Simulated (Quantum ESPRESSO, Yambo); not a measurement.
Two runs on BN (P6_3/mmc).

```xyz
4
Lattice="2.5040 0.0000 0.0000 -1.2520 2.1685 0.0000 0.0000 0.0000 6.6612" Properties=species:S:1:pos:R:3 pbc="T T T"
B     0.0000    1.4457    1.6653
B     1.2520    0.7228    4.9959
N     0.0000    1.4457    4.9959
N     1.2520    0.7228    1.6653
```

The cell and positions come from the Crystallography Open Database and are kept as given unless a step says otherwise.

The first (Yambo, G0W0 on PBE, norm-conserving files, 6×6×2 mesh, 90 bands, screening to 163.3 eV, Godby-Needs plasmon pole) moved the gap on the mesh from 4.31 eV to 5.64 eV.

What gap does the second give (Yambo, evGW0 on PBE, norm-conserving files, 6×6×2 mesh, 90 bands, screening to 163.3 eV, Godby-Needs plasmon pole, carried to self-consistency)?

5.83 eV, that is +0.20 eV from the first. Updating the levels in G widens the gap a little.

The 6×6×2 mesh is coarse for this cell, which bears on the long-range parts of exchange and screening.

Measured cost of this study's runs, whether or not they are used above (PBE, BN, 4 atoms, cutoff 72 Ry), all on 8 MPI ranks of Arm Neoverse V1, shared host:

| program | run | k-mesh | bands | wall time |
| --- | --- | --- | --- | --- |
| Quantum ESPRESSO's pw.x | SCF | 9×9×4 | – | 4 s |
| Quantum ESPRESSO's pw.x | states at fixed density | 6×6×2 | 90 | 4.1 s |

Each time is that of one step. Some steps read the files of earlier runs, which need not all be listed here.

[Paths, hosts, dates, memory and timing lines, banners, echoed tables and standing remarks are left out of the program output.]

[Logs are printed without paths, hosts, clocks, repeated set-up lines and the standing remarks that a program may print on its own settings, such as how far it seeks lower states.]

[Runs of the session that timed out or met a known fault of the program may be left out.]

[Hosts, paths, dates, database ids (printed as entryN), source tags and the programs' standing remarks are cut or masked in the printed files.]

[This study's Quantum ESPRESSO runs used version 7.5.]
